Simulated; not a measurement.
# CaIn (Pm-3m): Grüneisen parameters

Wanted: mode Grüneisen parameters of CaIn (Pm-3m).

Method: DFT PBEsol, scalar-relativistic, plane waves, PAW; PAW set soft_1.

### 1. The starting structure

It takes space group Pm-3m (No. 221, cubic). The conventional cell has a = 3.792 Å, b = 3.792 Å, c = 3.792 Å, α = 90.00°, β = 90.00°, γ = 90.00°. Nearest to Ca lie 8 In at 3.28 Å. In has 8 Ca at 3.28 Å nearest. Farther neighbours are not listed.

### 2. The dispersion

The cell comes from relaxations at this level that are not shown. Stability and thermal properties need the whole zone. Linear response on a 4×4×4 q mesh gives force constants as far as a supercell of that size would.

Contents of input.yaml:

```yaml
crystal:
  lattice:
    - [3.7921361082, 0.0, 0.0]
    - [0.0, 3.7921361082, 0.0]
    - [0.0, 0.0, 3.7921361082]
  atoms:
    - { symbol: Ca, position: [0.0, 0.0, 0.0] }
    - { symbol: In, position: [0.5, 0.5, 0.5] }
kpoints:
  mp_grid: { grid: [12, 12, 12] }
hamiltonian:
  xc: pbesol
  pseudopotentials: { kind: paw, paw: { folder: soft_1 }, xc_functional: pbe }
scf:
  occupations: { method: methfessel_paxton, width: 0.2 }
output:
  eigenvalues: true
phonons:
  method: dfpt
  qmesh: [4, 4, 4]
  temperatures: { t_max: 1000, t_step: 50 }
  qpath:
    path:
      - [[0.0, 0.0, 0.0], [0.0, 0.5, 0.0], [0.5, 0.5, 0.0], [0.0, 0.0, 0.0], [0.5, 0.5, 0.5], [0.0, 0.5, 0.0]]
      - [[0.5, 0.5, 0.5], [0.5, 0.5, 0.0]]
    npoints: 10
```

The run is started by

```sh
$ dft run input.yaml --threads 4 --pin off --max-ram 10240MiB --backend cpu --events-out ev --progress --plain --runs-dir out
```

Numbers of over 12 decimals in the logs are rounded to 6 here.

The program printed:

```text
Engine: dft, aarch64-unknown-linux-gnu
Pseudopotentials: kind: paw
Pseudopotential: Ca, paw, valence charge 10, recommended cutoff 420 eV (normal), soft_1/Ca.paw
Pseudopotential: In, paw, valence charge 13, recommended cutoff 420 eV (normal), soft_1/In.paw
Functional definition: PBEsol
  exchange = pbesol_x
  correlation = pbesol_c
Crystal: 2 atoms, lattice volume = 54.532 Å³
Basis set: ecut = 420 eV, 1045 PW (Γ), exchange–correlation on 54×54×54 points (8 copies of the dense FFT grid, shifted against one another)
Bands: 16, of which v1, the nominal top of the filled ones, is band 12 counted from 1 (11 counted from 0)
Symmetry: 48 space group operations
k-points: 84 of 1728
Non-local potential: Ca, projectors of the file, l = 0: 3, l = 1: 2, l = 2: 2
Non-local potential: In, projectors of the file, l = 0: 2, l = 1: 2, l = 2: 2, l = 3: 1
PAW form: soft (Blöchl's): semilocal exchange-correlation on the pseudo side does not see the compensation charge
PAW frozen core: Ca, regenerated for the run's functional, and the local potential with it (the file was generated under x = pbe(κ = 0.804, μ = 0.219515), c = pbe(β = 0.066725))
PAW frozen core: In, regenerated for the run's functional, and the local potential with it (the file was generated under x = pbe(κ = 0.804, μ = 0.219515), c = pbe(β = 0.066725))
PAW one-centre angular grid: Ca, 110 points (default); XC on 64 Gauss nodes
PAW one-centre angular grid: In, 590 points (default); XC on 64 Gauss nodes
Initial density: superposition of atomic densities (chi_scale 0.1, normalization cell, long waves kept (reshape's long-wave potential 0.00 eV rms))
Initial wavefunctions: pseudopotential atomic-orbital guess
Functional: x = pbesol(κ = 0.804, μ = 0.123457), c = pbesol(β = 0.046)
SCF iter   1: F=—  HF=-7320.967138 eV  |F-HF|=—  |Δ(HF+E_count)|=         —  Δρ=4.20e-2  dr2=1.88e0  ethr=3.10e-3  ⟨swp⟩=6.3  Hψ=7827  notcnv=0
preconditioner: auto → Kerker (q_TF=auto, 2.363 Å⁻¹)  [metal: Δε(μ)=0.034 eV  Ē_g=10.914 eV  σ=0.200 eV  W_gap=0.14  n_scr=18 (ndim 8)  ℏωp=19.5 eV  f_vac=0.000  D(μ)=1.27/eV (n_scr^D=6)]
SCF iter   2: F=—  HF=-7320.383896 eV  |F-HF|=—  |Δ(HF+E_count)|=   5.83e-1  S|Δr|=    0.00e0  Δρ=1.94e-2  dr2=4.34e-1  ethr=3.10e-3  ⟨swp⟩=2.2  Hψ=3035  notcnv=0
SCF iter   3: F=—  HF=-7320.245017 eV  |F-HF|=—  |Δ(HF+E_count)|=   1.39e-1  S|Δr|=    0.00e0  Δρ=6.60e-3  dr2=4.45e-2  ethr=1.89e-3  ⟨swp⟩=2.6  Hψ=2225  notcnv=0
SCF iter   4: F=—  HF=-7320.228114 eV  |F-HF|=—  |Δ(HF+E_count)|=   1.69e-2  S|Δr|=    0.00e0  Δρ=8.88e-4  dr2=3.53e-4  ethr=1.93e-4  ⟨swp⟩=2.5  Hψ=1957  notcnv=0
SCF iter   5: F=—  HF=-7320.228165 eV  |F-HF|=—  |Δ(HF+E_count)|=   5.09e-5  S|Δr|=    0.00e0  Δρ=2.95e-4  dr2=3.76e-5  ethr=1.54e-6  ⟨swp⟩=2.4  Hψ=2255  notcnv=0
SCF iter   6: F=—  HF=-7320.228179 eV  |F-HF|=—  |Δ(HF+E_count)|=   1.45e-5  S|Δr|=    0.00e0  Δρ=4.40e-5  dr2=1.65e-6  ethr=1.63e-7  ⟨swp⟩=2.2  Hψ=1707  notcnv=0
SCF iter   7: F=—  HF=-7320.228180 eV  |F-HF|=—  |Δ(HF+E_count)|=   1.03e-6  S|Δr|=    0.00e0  Δρ=1.36e-5  dr2=1.04e-7  ethr=7.18e-9  ⟨swp⟩=2.0  Hψ=2275  notcnv=0
SCF iter   8: F=—  HF=-7320.228180 eV  |F-HF|=—  |Δ(HF+E_count)|=   2.12e-9  S|Δr|=    0.00e0  Δρ=2.37e-6  dr2=2.29e-9  ethr=4.52e-10  ⟨swp⟩=1.9  Hψ=1794  notcnv=0
SCF iter   9: F=—  HF=-7320.228180 eV  |F-HF|=—  |Δ(HF+E_count)|=  8.65e-10  S|Δr|=    0.00e0  Δρ=3.54e-7  dr2=5.96e-11  ethr=9.96e-12  ⟨swp⟩=2.1  Hψ=1949  notcnv=0
SCF iter  10: F=-7320.228180 eV  HF=-7320.228180 eV  |F-HF|=3.64e-12  |Δ(HF+E_count)|=  4.55e-12  S|Δr|=    0.00e0  Δρ=4.32e-8  dr2=9.45e-13  ethr=1.00e-12  ⟨swp⟩=6.7  Hψ=5820  notcnv=0
the search or the solves at the SCF's close seem to have found levels that the self-consistency loop had missed (the run counts 2). By its estimate they hold under 1e-12 electrons; where the run keeps them, the occupations were computed again with them
SCF 1 converged in 10 iterations: F = -7320.228180 eV  dr2 = 9.45e-13
  greatest PAW one-centre occupation: 0.995 electrons in one spin orbital (limit 2), on the Ca atom at site 0 (counted from 0), in its partial waves of l = 0
phonons: the bands overlap, so this run is a metal and interpolates without the dipole-dipole term. If the crystal is really an insulator or semiconductor, its LO-TO splitting is missing
NSCF: frozen V_eff on 84 k-points
NSCF: frozen V_eff on 196 k-points
DFPT response loops at q = (0, 0, 0) (fractional): preconditioner auto → Kerker (q_TF=auto, 2.363 Å⁻¹) (partly filled bands, converged f_vac=0.000); β = 1.00, the filter's whole step (`scf.mixing.beta` (0.50) is not read by the response loops under this deck's `scf.mixing.preconditioner`; to damp them name `kerker` or `kerker_dos`, under which they read `scf.mixing.beta`, and type it under 1.00, their step now; both keys bind the ground state too); Broyden in place of MSR1
NSCF: frozen V_eff on 1176 k-points
DFPT response loops at q = (0, 0, 0.25) (fractional): mixed as the last ones told, above
NSCF: frozen V_eff on 686 k-points
DFPT response loops at q = (0, 0, -0.5) (fractional): mixed as the last ones told, above
NSCF: frozen V_eff on 2016 k-points
DFPT response loops at q = (0, 0.25, 0.25) (fractional): mixed as the last ones told, above
NSCF: frozen V_eff on 1176 k-points
DFPT response loops at q = (0, 0.25, -0.5) (fractional): mixed as the last ones told, above
NSCF: frozen V_eff on 686 k-points
DFPT response loops at q = (0, -0.5, -0.5) (fractional): mixed as the last ones told, above
NSCF: frozen V_eff on 1872 k-points
DFPT response loops at q = (0.25, 0.25, 0.25) (fractional): mixed as the last ones told, above
NSCF: frozen V_eff on 2016 k-points
DFPT response loops at q = (0.25, 0.25, -0.5) (fractional): mixed as the last ones told, above
NSCF: frozen V_eff on 1176 k-points
DFPT response loops at q = (0.25, -0.5, -0.5) (fractional): mixed as the last ones told, above
NSCF: frozen V_eff on 392 k-points
DFPT response loops at q = (-0.5, -0.5, -0.5) (fractional): mixed as the last ones told, above
SCF converged after 10 iterations
Stability not checked: this state was not tested for a lower state beside it, because cold or Methfessel-Paxton smearing, or corrected tetrahedra, fill the levels in a way that the test cannot read (fill_not_monotonic; see scf.lower_state_search)
Free energy (F): -7320.228180 eV
Harris-Foulkes:  -7320.228180 eV  (|F-HF|=3.64e-12)
Internal energy: -7320.227773 eV  (E = F + TS)
E sigma→0 (E₀):  -7320.228079 eV
Entropy (-TS):   -0.000407 eV (-0.204 meV/atom)
Fermi energy:    8.948001 eV
--- Per-component energies (eV) ---
  E_band       = -166.261730
  E_kinetic    = 472.819149
  E_local      = -1774.165187  (includes V_loc(G=0)·N_el)
  E_nonlocal   = 418.516358
  E_hartree    = 656.062927
  E_xc         = -269.278729
  E_vxc        = -248.805612  (∫ρ·V_xc dr)
  E_paw        = -4979.579700  (= ΣΔE_a)
  E_vpaw       = -346.752447  (= ΣTr[D̂ρ^β])
  E_aug_tail   = 0.000130  (compensation charges beyond the density's cutoff)
  E_ewald      = -1844.957418
  E_core_change = 0.354698  (= ΣΔE_core)
  E_smearing   = -0.000407  (= −TS)
  E_closure    = -0.000000  (closes the sum)
  Σ components = -7320.228180   (vs F -7320.228180, Δ=0.00e0)
--- Band table (eV; the first three rows and the last of 84) ---
  k-point 0: bands = [... 8 lower, -5.2782, 1.3646, 10.1227, 10.1227, 12.0157, 12.0157, 12.0157, 13.2060]
  k-point 1: bands = [... 8 lower, -5.2778, 1.4428, 9.8239, 10.1516, 11.8347, 11.8347, 11.9412, 13.2088]
  k-point 2: bands = [... 8 lower, -5.2768, 1.6742, 8.9817, 10.2334, 11.4979, 11.4979, 12.0469, 13.2165]
  k-point 83: bands = [... 8 lower, -5.1805, 6.5417, 7.4936, 7.4936, 7.4936, 12.5317, 12.5317, 12.5317]
--- Phonons (Γ-DFPT): 2 representative perturbations + reference (Σ response iterations 6) ---
  ASR residual: 6.965e-5 → 0.000e0 eV/Å²; symmetrization residual: 8.499e-6 eV/Å²
  ASR residual per site (eV/Å²): 6.97e-5 4.65e-8
  Γ frequencies (cm⁻¹): 0.00 0.00 0.00 159.29 159.29 159.29
--- Phonons (arbitrary-q DFPT): 10 irreducible q on the 4×4×4 mesh ---
  q = [0.0000, 0.0000, 0.0000] (star 1, of the zone-centre solve; hermiticity 6.13e-6, symmetrization 6.98e-12): -0.00 0.00 0.00 159.29 159.29 159.29
  q = [0.0000, 0.0000, 0.2500] (star 6, 4 solved perturbations in 1848 linear systems a pass and spin channel, the states on 588 of 1728 k-point pairs; hermiticity 4.04e-6, symmetrization 3.21e-12): 59.07 59.07 60.91 153.23 153.23 167.56
  q = [0.0000, 0.0000, -0.5000] (star 3, 4 solved perturbations in 1078 linear systems a pass and spin channel, the states on 343 of 1728 k-point pairs; hermiticity 1.79e-13, symmetrization 1.88e-12): 72.66 85.48 85.48 144.55 144.55 186.04
  q = [0.0000, 0.2500, 0.2500] (star 12, 4 solved perturbations in 3108 linear systems a pass and spin channel, the states on 1008 of 1728 k-point pairs; hermiticity 7.63e-6, symmetrization 2.24e-13): 32.15 74.03 84.22 145.84 160.66 178.97
  q = [0.0000, 0.2500, -0.5000] (star 12, 6 solved perturbations on 588 of 1728 k-point pairs; hermiticity 3.24e-6, symmetrization 4.20e-14): 41.69 66.60 87.27 135.88 173.84 183.80
  q = [0.0000, -0.5000, -0.5000] (star 3, 4 solved perturbations in 1078 linear systems a pass and spin channel, the states on 343 of 1728 k-point pairs; hermiticity 5.49e-6, symmetrization 1.83e-13): 22.65 22.65 88.87 127.98 195.26 195.26
  q = [0.2500, 0.2500, 0.2500] (star 8, 2 solved perturbations on 936 of 1728 k-point pairs; hermiticity 4.58e-6, symmetrization 4.35e-13): 64.77 64.77 78.31 160.97 170.93 170.93
  q = [0.2500, 0.2500, -0.5000] (star 12, 4 solved perturbations in 3108 linear systems a pass and spin channel, the states on 1008 of 1728 k-point pairs; hermiticity 1.00e-6, symmetrization 1.31e-12): 36.86 71.54 88.16 162.63 167.66 184.11
  q = [0.2500, -0.5000, -0.5000] (star 6, 4 solved perturbations in 1848 linear systems a pass and spin channel, the states on 588 of 1728 k-point pairs; hermiticity 4.43e-6, symmetrization 1.37e-12): 53.36 53.36 92.44 157.15 185.01 185.01
  q = [-0.5000, -0.5000, -0.5000] (star 1, 2 solved perturbations on 196 of 1728 k-point pairs; hermiticity 6.33e-13, symmetrization 1.77e-12): 74.20 74.20 74.20 174.85 174.85 174.85
  sum rule: each row above includes the acoustic sum rule's correction from the zone centre's row sums; it moved no ω² by more than (0.69 cm⁻¹)²
  mesh force constants: q→R imaginary residual 3.37e-18; ASR residual 6.965e-5 → 0.000e0 eV/Å²; symmetrization residual 2.665e-15 eV/Å²
  interpolated dispersion: 62 rows × 6 modes
  density of states and harmonic sums: on the 16×16×16 q-mesh, interpolated from the force constants of a 4×4×4 supercell (no non-analytic term)
  largest difference from the sums on the solved wave vectors: F 1.17e-2 eV, S 1.57e-5 and C_V 3.98e-6 eV/K
  zero-point energy: 0.042909 eV/cell   skipped modes (ω ≤ 0): 3   left out of the sums: 1.22e-4 of the cell's modes: C_V's classical limit lies that fraction below 3 k_B per atom; for a crystal, a wire or a layer, F and S can be off by more, and a phonons.interpolated_qmesh denser along its periods is the remedy for the sampling
```

Wall time 5 min (4 threads of Arm Neoverse V2, shared host); peak memory 2.2 GiB; 19 min of CPU time.

Reading the cycles: dr2 is the Hartree energy of the density residual (eV), the measure of convergence; HF is the Harris–Foulkes estimate of the energy, which meets the free energy F at convergence.

This step gave:

```
volume per atom                                            : 27.27 Å³
gap on the k-mesh                                          : 0 eV
sum-rule residual before enforcement                       : 6.97e-5 eV/Å²
lowest frequency on the path                               : 0 cm⁻¹
point group                                                : m-3m
highest frequency on the path or at a solved wavevector    : 195.3 cm⁻¹
mean frequency                                             : 115.4 cm⁻¹
Debye temperature (second moment)                          : 237 K
logarithmic mean frequency                                 : 100.5 cm⁻¹
highest optical mode at the zone centre (no LO-TO term)    : 159.3 cm⁻¹
lowest optical zone-centre mode                            : 159.3 cm⁻¹
lowest mode on the q mesh (acoustic modes at Γ apart)      : 22.65 cm⁻¹
zero-point energy per atom                                 : 21.45 meV
heat capacity at 300 K                                     : 24.19 J/(mol atoms K)
vibrational entropy at 300 K                               : 43.53 J/(mol atoms K)
edges of the widest gap between branches, on path and mesh : 93.5, 128 cm⁻¹
```

Frequencies (cm⁻¹) solved at each irreducible wavevector; negative means imaginary. Frequencies by wavevector, by row:

```csv
q in reciprocal lattice units,star,mode 1,mode 2,mode 3,mode 4,mode 5,mode 6
0 0 0,1,0,0,0,159.3,159.3,159.3
0 0 0.25,6,59.1,59.1,60.9,153.2,153.2,167.6
0 0 -0.5,3,72.7,85.5,85.5,144.6,144.6,186
0 0.25 0.25,12,32.1,74,84.2,145.8,160.7,179
0 0.25 -0.5,12,41.7,66.6,87.3,135.9,173.8,183.8
0 -0.5 -0.5,3,22.6,22.6,88.9,128,195.3,195.3
0.25 0.25 0.25,8,64.8,64.8,78.3,161,170.9,170.9
0.25 0.25 -0.5,12,36.9,71.5,88.2,162.6,167.7,184.1
0.25 -0.5 -0.5,6,53.4,53.4,92.4,157.2,185,185
-0.5 -0.5 -0.5,1,74.2,74.2,74.2,174.8,174.8,174.8
```

Symmetry leaves 10 wavevectors to solve. The lowest mode among them, the acoustic zeros apart, lies at q = (0, -0.5, -0.5) and is real, 22.6 cm⁻¹.

### 3. Relaxing at another volume, volume ratio 0.97

The volume is scaled by 0.97 and held; symmetry leaves nothing to relax, so this is a single point. The modes can then be followed against volume.

input.yaml, the sections that differ from step 2:

```yaml
crystal:
  lattice:
    - [3.753829084, 0.0, 0.0]
    - [0.0, 3.753829084, 0.0]
    - [0.0, 0.0, 3.753829084]
  atoms:
    - { symbol: Ca, position: [0.0, 0.0, 0.0] }
    - { symbol: In, position: [0.5, 0.5, 0.5] }
output:
  forces: true
  stress: true
  eigenvalues: true
# kpoints, hamiltonian, scf: as in step 2
# phonons: removed
```

The program printed:

```text
[...]
Crystal: 2 atoms, lattice volume = 52.896 Å³
Basis set: ecut = 420 eV, 1021 PW (Γ), exchange–correlation on 54×54×54 points (8 copies of the dense FFT grid, shifted against one another)
Bands: 16, of which v1, the nominal top of the filled ones, is band 12 counted from 1 (11 counted from 0)
Symmetry: 48 space group operations
[...]
k-points: 84 of 1728
[...]
--- Band table (eV; the first three rows and the last of 84) ---
  k-point 0: bands = [... 8 lower, -4.9368, 1.5966, 10.4602, 10.4602, 12.4626, 12.4626, 12.4626, 13.6472]
  k-point 1: bands = [... 8 lower, -4.9364, 1.6774, 10.1691, 10.4892, 12.2665, 12.2665, 12.3852, 13.6497]
  k-point 2: bands = [... 8 lower, -4.9353, 1.9165, 9.3347, 10.5715, 11.9080, 11.9080, 12.4841, 13.6567]
  k-point 83: bands = [... 8 lower, -4.8315, 6.9782, 7.7765, 7.7765, 7.7765, 13.0028, 13.0028, 13.0028]
[key lines of the parts left out:]
SCF converged after 8 iterations
Free energy (F): -7320.221820 eV
Fermi energy:    9.291770 eV
P = ⅓ Tr σ = 1.2765 GPa (12.765 kbar)
```

Wall time 1.2 s (4 threads); peak memory 0.36 GiB.

Numbers from this step:

```
pressure        : 1.276 GPa
volume per atom : 26.45 Å³
```

The run ends at a pressure of 1.28 GPa.

### 4. Phonons at the other volume, volume ratio 0.97

The phonons are repeated at this volume on the same k and q meshes.

input.yaml, the sections that differ from step 3:

```yaml
output:
  eigenvalues: true
phonons:
  method: dfpt
  qmesh: [4, 4, 4]
  temperatures: { t_max: 1000, t_step: 50 }
  qpath:
    path:
      - [[0.0, 0.0, 0.0], [0.0, 0.5, 0.0], [0.5, 0.5, 0.0], [0.0, 0.0, 0.0], [0.5, 0.5, 0.5], [0.0, 0.5, 0.0]]
      - [[0.5, 0.5, 0.5], [0.5, 0.5, 0.0]]
    npoints: 10
# crystal, kpoints, hamiltonian, scf: as in step 3
```

The program printed:

```text
[...]
Crystal: 2 atoms, lattice volume = 52.896 Å³
Basis set: ecut = 420 eV, 1021 PW (Γ), exchange–correlation on 54×54×54 points (8 copies of the dense FFT grid, shifted against one another)
Bands: 16, of which v1, the nominal top of the filled ones, is band 12 counted from 1 (11 counted from 0)
Symmetry: 48 space group operations
k-points: 84 of 1728
[...]
SCF iter   1: F=—  HF=-7320.979678 eV  |F-HF|=—  |Δ(HF+E_count)|=         —  Δρ=4.33e-2  dr2=1.92e0  ethr=3.10e-3  ⟨swp⟩=6.2  Hψ=7893  notcnv=0
[...]
SCF iter  10: F=-7320.221820 eV  HF=-7320.221820 eV  |F-HF|=1.82e-12  |Δ(HF+E_count)|=  3.64e-12  S|Δr|=    0.00e0  Δρ=4.06e-8  dr2=9.63e-13  ethr=1.00e-12  ⟨swp⟩=6.6  Hψ=5868  notcnv=0
[...]
SCF 1 converged in 10 iterations: F = -7320.221820 eV  dr2 = 9.63e-13
[...]
NSCF: frozen V_eff on 84 k-points
[...]
SCF converged after 10 iterations
[...]
Free energy (F): -7320.221820 eV
[...]
Internal energy: -7320.221361 eV  (E = F + TS)
E sigma→0 (E₀):  -7320.221705 eV
Entropy (-TS):   -0.000459 eV (-0.230 meV/atom)
Fermi energy:    9.291772 eV
[...]
--- Band table (eV; the first three rows and the last of 84) ---
  k-point 0: bands = [... 8 lower, -4.9368, 1.5966, 10.4602, 10.4602, 12.4626, 12.4626, 12.4626, 13.6472]
  k-point 1: bands = [... 8 lower, -4.9364, 1.6774, 10.1691, 10.4892, 12.2665, 12.2665, 12.3852, 13.6498]
  k-point 2: bands = [... 8 lower, -4.9353, 1.9165, 9.3347, 10.5715, 11.9080, 11.9080, 12.4841, 13.6567]
  k-point 83: bands = [... 8 lower, -4.8315, 6.9782, 7.7765, 7.7765, 7.7765, 13.0028, 13.0028, 13.0028]
[...]
ASR residual: 4.344e-5 → 0.000e0 eV/Å²; symmetrization residual: 7.701e-6 eV/Å²
  ASR residual per site (eV/Å²): 4.34e-5 6.62e-7
  Γ frequencies (cm⁻¹): 0.00 0.00 0.00 167.74 167.74 167.74
--- Phonons (arbitrary-q DFPT): 10 irreducible q on the 4×4×4 mesh ---
[...]
interpolated dispersion: 62 rows × 6 modes
[...]
```

Wall time 5 min (4 threads); peak memory 2.1 GiB; 19 min of CPU time.

Numbers from this step:

```
sum-rule residual before enforcement                       : 4.34e-5 eV/Å²
highest frequency on the path or at a solved wavevector    : 204.7 cm⁻¹
mean frequency                                             : 120.8 cm⁻¹
Debye temperature (second moment)                          : 248 K
logarithmic mean frequency                                 : 104.9 cm⁻¹
highest optical mode at the zone centre (no LO-TO term)    : 167.7 cm⁻¹
lowest optical zone-centre mode                            : 167.7 cm⁻¹
lowest mode on the q mesh (acoustic modes at Γ apart)      : 19.84 cm⁻¹
zero-point energy per atom                                 : 22.47 meV
heat capacity at 300 K                                     : 24.11 J/(mol atoms K)
vibrational entropy at 300 K                               : 42.50 J/(mol atoms K)
edges of the widest gap between branches, on path and mesh : 97.7, 133.6 cm⁻¹
```

Frequencies (cm⁻¹) solved at each irreducible wavevector; negative means imaginary. Frequencies by wavevector, by row:

```csv
q in reciprocal lattice units,star,mode 1,mode 2,mode 3,mode 4,mode 5,mode 6
0 0 0,1,0,0,0,167.7,167.7,167.7
0 0 0.25,6,61.8,61.8,64.2,161.2,161.2,176.2
0 0 -0.5,3,77,89.7,89.7,151.9,151.9,194.3
0 0.25 0.25,12,32.4,77.5,88.4,153.2,168.5,187.9
0 0.25 -0.5,12,43.3,69.1,91.5,142.4,182.4,192.2
0 -0.5 -0.5,3,19.8,19.8,93.1,133.6,204.7,204.7
0.25 0.25 0.25,8,67.7,67.7,81.4,168.2,179.5,179.5
0.25 0.25 -0.5,12,38.1,74.2,92.6,170.8,175.6,192.8
0.25 -0.5 -0.5,6,55.8,55.8,96.6,164.5,194.1,194.1
-0.5 -0.5 -0.5,1,78.7,78.7,78.7,183.6,183.6,183.6
```

The highest optical mode at the zone centre (no LO-TO term) is 167.7 cm⁻¹, +8.5 cm⁻¹ against the base run.

[end of part 1 of 2]

[Logs are printed without paths, hosts, clocks, repeated set-up lines and the standing remarks that a program may print on its own settings, such as how far it seeks lower states.]

[Hosts, paths, dates, database ids (printed as entryN), source tags and the programs' standing remarks are cut or masked in the printed files.]
